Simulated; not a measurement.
**BP: second-harmonic generation and kin**

Aim: the second-order susceptibility of BP, which has no centre of inversion.

Method: DFT, PBE, plane-wave PAW, default files, scalar-relativistic, independent-particle optical response without local fields.

### 1. Starting point

The structure is cubic, space group F-43m (No. 216). The conventional cell has a = 4.538 Å, b = 4.538 Å, c = 4.538 Å, α = 90.00°, β = 90.00°, γ = 90.00°. Nearest to P lie 4 B at 1.97 Å. Nearest to B lie 4 P at 1.97 Å. Farther neighbours are not listed.

### 2. Ground state and bands

The self-consistent density comes first; it also tells whether there is a gap, which decides the occupations and the need for a Drude term.

This step: DFT, PBE, plane-wave PAW, default files, scalar-relativistic, ground state.

input.yaml

```yaml
crystal:
  lattice:
    - [0.0, 2.269, 2.269]
    - [2.269, 0.0, 2.269]
    - [2.269, 2.269, 0.0]
  atoms:
    - { symbol: P, position: [0.75, 0.75, 0.75] }
    - { symbol: B, position: [0.0, 0.0, 0.0] }
kpoints:
  mp_grid: { grid: [8, 8, 8] }
  band_path:
    path:
      - [[0.0, 0.0, 0.0], [0.5, 0.0, 0.5], [0.5, 0.25, 0.75], [0.375, 0.375, 0.75], [0.0, 0.0, 0.0], [0.5, 0.5, 0.5], [0.625, 0.25, 0.625], [0.5, 0.25, 0.75], [0.5, 0.5, 0.5], [0.375, 0.375, 0.75]]
      - [[0.625, 0.25, 0.625], [0.5, 0.0, 0.5]]
    npoints: 6
scf:
  occupations: { method: fermi_dirac, width: 0.05 }
  n_extra_bands: 6
hamiltonian:
  xc: pbe
  pseudopotentials: { kind: paw }
output:
  forces: true
  stress: true
  populations: true
  write_bands: true
  write_density: true
  write_potential: true
  elf: true
  volumetric_format: npy
```

Command:

```
$ dft run input.yaml --threads 4 --pin off --max-ram 8192MiB --backend cpu --events-out ev --progress --plain --runs-dir out
```

Numbers of over 12 decimals in the logs are rounded to 6 here.

What it wrote:

```text
[...]
Crystal: 2 atoms, lattice volume = 23.363 Å³
Basis set: ecut = 420 eV, 459 PW (Γ), exchange–correlation on 48×48×48 points (8 copies of the dense FFT grid, shifted against one another)
Bands: 10, of which v1, the nominal top of the filled ones, is band 4 counted from 1 (3 counted from 0)
[...]
Space group: F-43m (ITA 216), of the structure as read, at distance tolerance 2.9e-5 Å
k-points: 29 of 512 (time reversal used)
[...]
preconditioner: auto → none  [insulator: Δε(μ)=1.269 eV  Ē_g=14.974 eV  σ=0.050 eV  W_gap=1.00  n_scr=0 (ndim 8)  ℏωp=21.7 eV  f_vac=0.000  D(μ)=0.00/eV (n_scr^D=0)  ε∞_Penn≈3.1]
[...]
SCF 1 converged in 6 iterations: F = -912.444578 eV  dr2 = 3.32e-8
[...]
SCF converged after 6 iterations
Free energy (F): -912.444578 eV
[...]
Fermi energy:    9.881118 eV
[...]
```

Elapsed: 0.45 s, on 4 threads of Intel Xeon Platinum 8488C (Sapphire Rapids), shared host; peak memory 0.34 GiB; 1.3 s of CPU time.

This step gave:

```
free energy                  : -912.4446 eV
Fermi energy                 : 9.881 eV
gap by band count            : 1.273 eV
electrons                    : 8
symmetry operations          : 24
pressure                     : 1.147 GPa
volume                       : 23.36 Å³
gap on the path              : 1.239 eV
least direct gap on the path : 3.404 eV
```

There is a gap, 1.24 eV on the path. The cell is left with a pressure of 1.1 GPa, as it stands unrelaxed at this level.

### 3. Spectrum

The spectrum is a sum over vertical transitions between filled and empty bands at the fixed density, so many empty bands are needed.

This step: DFT, PBE, plane-wave PAW, default files, scalar-relativistic, independent-particle optical response without local fields.

input.yaml, the sections that differ from step 2:

```yaml
kpoints:
  mp_grid: { grid: [8, 8, 8] }
scf:
  occupations: { method: fixed }
output:
  optics:
    e_range: [0, 22]
    de: 0.05
    sigma: 0.15
    nscf_kmesh: { grid: [14, 14, 14] }
    bands: { spectra_wanted_up_to: 22 }
# crystal, hamiltonian: as in step 2
```

What it wrote:

```text
[...]
Crystal: 2 atoms, lattice volume = 23.363 Å³
Basis set: ecut = 420 eV, 459 PW (Γ)
Bands: 8, of which v1, the nominal top of the filled ones, is band 4 counted from 1 (3 counted from 0)
Symmetry: 24 space group operations
[...]
k-points: 29 of 512 (time reversal used)
[...]
SCF iter   1: F=—  HF=-912.444479 eV  |F-HF|=—  |Δ(HF+E_count)|=         —  Δρ=1.51e-3  dr2=4.72e-4  ethr=1.77e-3  ⟨swp⟩=5.2  Hψ=1705  notcnv=0  defer=54
[...]
SCF iter   8: F=-912.444574 eV  HF=-912.444574 eV  |F-HF|=1.36e-12  |Δ(HF+E_count)|=  2.26e-10  Δρ=8.48e-8  dr2=2.06e-12  ethr=1.00e-12  ⟨swp⟩=5.7  Hψ=1335  notcnv=0
SCF 1 converged in 8 iterations: F = -912.444574 eV  dr2 = 2.06e-12
[...]
NSCF: frozen V_eff on 104 k-points
[...]
output.optics: what the bands over the 19 summed would add to eps1, eps2 and the energy-loss function is held between a lower and an upper bound (7 Lanczos steps). eps1, eps2 and their loss function (loss_summed_bands) are given on every row as the summed bands alone make them. Along an axis, on a row where the two bounds hold the loss function to about 1 % of the greater of itself and 0.5 % of |1/eps|, its cell (loss_completed) is given, with the completed eps1 and eps2 that it is formed of (a cell that is left empty reads nan in the table and null in the record). The two bounds hold it so along every axis on all 441 rows up to 22.000 eV. [rest of the remark cut]
SCF converged after 8 iterations
Free energy (F): -912.444574 eV
[...]
Internal energy: -912.444574 eV  (E = F + TS)
E sigma→0 (E₀):  -912.444574 eV
Fermi energy:    9.265197 eV
[...]
--- Band table (eV; the first three rows and the last of 29) ---
[...]
```

Elapsed: 3.2 s, on 4 threads; peak memory 0.53 GiB.

Numbers from this step:

```
electronic dielectric constant ε∞, mean over x, y and z (by symmetry where fewer were run)                                                          : 9.495
absorption onset, first axis (α over 10⁴ cm⁻¹, or the direct gap if that lies higher)                                                               : 3.404 eV
main peak of Im epsilon, first axis                                                                                                                 : 5.835 eV
photocurrent from vertical transitions in a film 500 nm thick on a perfect mirror (two passes), AM1.5G, no front reflection, all carriers collected : 0.5941 mA/cm²
least direct gap on the mesh                                                                                                                        : 3.404 eV
bands summed                                                                                                                                        : 19
spectra valid up to                                                                                                                                 : 31.30 eV
program's estimate of the k-sum error in Im epsilon                                                                                                 : 0.08 %
electrons in the f-sum                                                                                                                              : 7.047
```

The Im ε, any direction has structure finer than the step of the table below, so its rows give means over 1 eV, whole bins alone (the curve runs from 0 to 22 eV). Peaks (eV: height): 5.8: 46.5.

The Im ε, any direction by photon energy; means over each step:

photon energy (eV), Im ε, any direction and a bar:
```
        2        0.0 
        3        0.2 
        4        4.9 #####
        5       12.0 ###########
        6       31.5 ##############################
        7       13.0 ############
        8        7.5 #######
        9        4.8 #####
       10        3.0 ###
       11        2.3 ##
       12        1.7 ##
       13        1.2 #
       14        1.0 #
       15        0.7 #
       16        0.6 #
       17        0.4 
       18        0.4 
       19        0.3 
       20        0.3 
       21        0.2
```

### 4. Second-order susceptibility

The static χ(2) follows from first-order wave functions by the 2n+1 theorem, local fields included.

This step: DFT, PBE, plane-wave PAW, default files, scalar-relativistic, static second-order response by perturbation theory.

input.yaml, the sections that differ from step 3:

```yaml
dielectric:
  raman: true
# crystal, kpoints, scf, hamiltonian: as in step 3
# output: removed
```

What it wrote:

```text
[...]
Crystal: 2 atoms, lattice volume = 23.363 Å³
Basis set: ecut = 420 eV, 459 PW (Γ), exchange–correlation on 48×48×48 points (8 copies of the dense FFT grid, shifted against one another)
Bands: 8, of which v1, the nominal top of the filled ones, is band 4 counted from 1 (3 counted from 0)
[...]
k-points: 95 of 512 (irreducible under 4 space group operations, time reversal used)
[...]
SCF 1 converged in 8 iterations: F = -912.444578 eV  dr2 = 2.30e-12
[...]
DFPT response loops at Γ: preconditioner auto → none (the input reference at scf.mixing.eps_inf says where Resta's filter doesn't serve); β = 0.50; Broyden in place of MSR1
[...]
Bands: 5, of which v1, the nominal top of the filled ones, is band 4 counted from 1 (3 counted from 0)
k-points: 110
[...]
SCF 1 converged in 5 iterations: F = -912.447202 eV  dr2 = 4.16e-12
[...]
SCF converged after 8 iterations
Free energy (F): -912.444578 eV
[...]
Fermi energy:    9.265197 eV
[...]
ε∞ (high-frequency dielectric tensor):
[...]
solved inside a basis spanned on kpoints, on 10×10×10 k-points transformed towards the longest dipole: ε∞ is read to err by 2.9e-2, Z* by 5.5e-3 e (field_mesh: kpoints solves on kpoints); Z* is corrected for what the basis lacks
[...]
```

Run time: 13 s. Hardware: 4 threads; peak memory 0.64 GiB; 48 s of CPU time.

Numbers from this step:

| Item | Value |
| --- | --- |
| largest chi(2) component at low energy | 24.53 pm/V |

Static second-order susceptibility; symmetry ties some of these components together. Chi2, by row:

| component | χ(2) (pm/V) | d (pm/V) |
| --- | --- | --- |
| xyz | 24.53 | 12.26 |

### 5. What came out

| Quantity | Value |
| --- | --- |
| gap on the path | 1.24 eV |
| least direct gap on the path | 3.40 eV |
| electronic dielectric constant ε∞, mean over x, y and z (by symmetry where fewer were run) (independent particles) | 9.49 |
| absorption onset, first axis (α over 10⁴ cm⁻¹, or the direct gap if that lies higher) | 3.40 eV |
| main peak of Im epsilon, first axis | 5.84 eV |
| photocurrent from vertical transitions in a film 500 nm thick on a perfect mirror (two passes), AM1.5G, no front reflection, all carriers collected | 0.594 mA/cm² |
| largest chi(2) component at low energy (second-order susceptibility) | 24.5 pm/V |

In words: The largest component at low energy is 24.5 pm/V. In the base spectrum excitons and phonon-assisted transitions are missing, and so are local fields; PBE gaps are as a rule too small, which pulls the onset down and ε∞ up. In the base run ε includes the program's bounded estimate of what the bands above those summed add.

[Logs are printed without paths, hosts, clocks, repeated set-up lines and the standing remarks that a program may print on its own settings, such as how far it seeks lower states.]

[Hosts, paths, dates, database ids (printed as entryN), source tags and the programs' standing remarks are cut or masked in the printed files.]
